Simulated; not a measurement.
Planning a GW calculation on AlAs (F-43m).

```xyz
2
Lattice="0.0000 2.8304 2.8304 2.8304 0.0000 2.8304 2.8304 2.8304 0.0000" Properties=species:S:1:pos:R:3 pbc="T T T"
Al    0.0000    0.0000    0.0000
As    1.4152    1.4152    1.4152
```

The cell and positions come from the Crystallography Open Database and are kept as given unless a step says otherwise.

Runs so far (start PBE, PAW set soft_1 files, 6×6×6 mesh). Times are wall times on 1 × NVIDIA H100 80GB HBM3 (shared by 6 runs) with 3 threads of AMD EPYC 7R13 (Zen 3), shared host, good to a factor of about two.

```csv
bands summed,cutoff (eV),gap on the mesh (eV),time
45,50,1.775,8.8 s
111,100,2.030,17 s
198,150,2.123,17 s
345,220,2.172,25 s
```

What should the next rung give, with 544 bands and screening to 300 eV, and where is the limit?

The error falls about as one over the bands when the cutoff rises with them. A line through the two highest rungs given predicts 2.196 eV; the run gave 2.198 eV, close to it. The two highest rungs put the limit near 2.242 eV, the pair below near 2.238 eV; their difference is a rough measure of what is unsettled in bands and cutoff; the mesh is a separate error.

Gaps are over the mesh's points; an edge off the mesh would be missed. Limits: not at the basis limit; no spin-orbit coupling.

[Paths, hosts, dates, memory and timing lines, banners, echoed tables and standing remarks are left out of the program output.]

[Logs are printed without paths, hosts, clocks, repeated set-up lines and the standing remarks that a program may print on its own settings, such as how far it seeks lower states.]

[Runs of the session that timed out or met a known fault of the program may be left out.]

[Cells called generated may have been cut or substituted from an entry of the Crystallography Open Database or the Materials Project.]

[Hosts, paths, dates, database ids (printed as entryN), source tags and the programs' standing remarks are cut or masked in the printed files.]
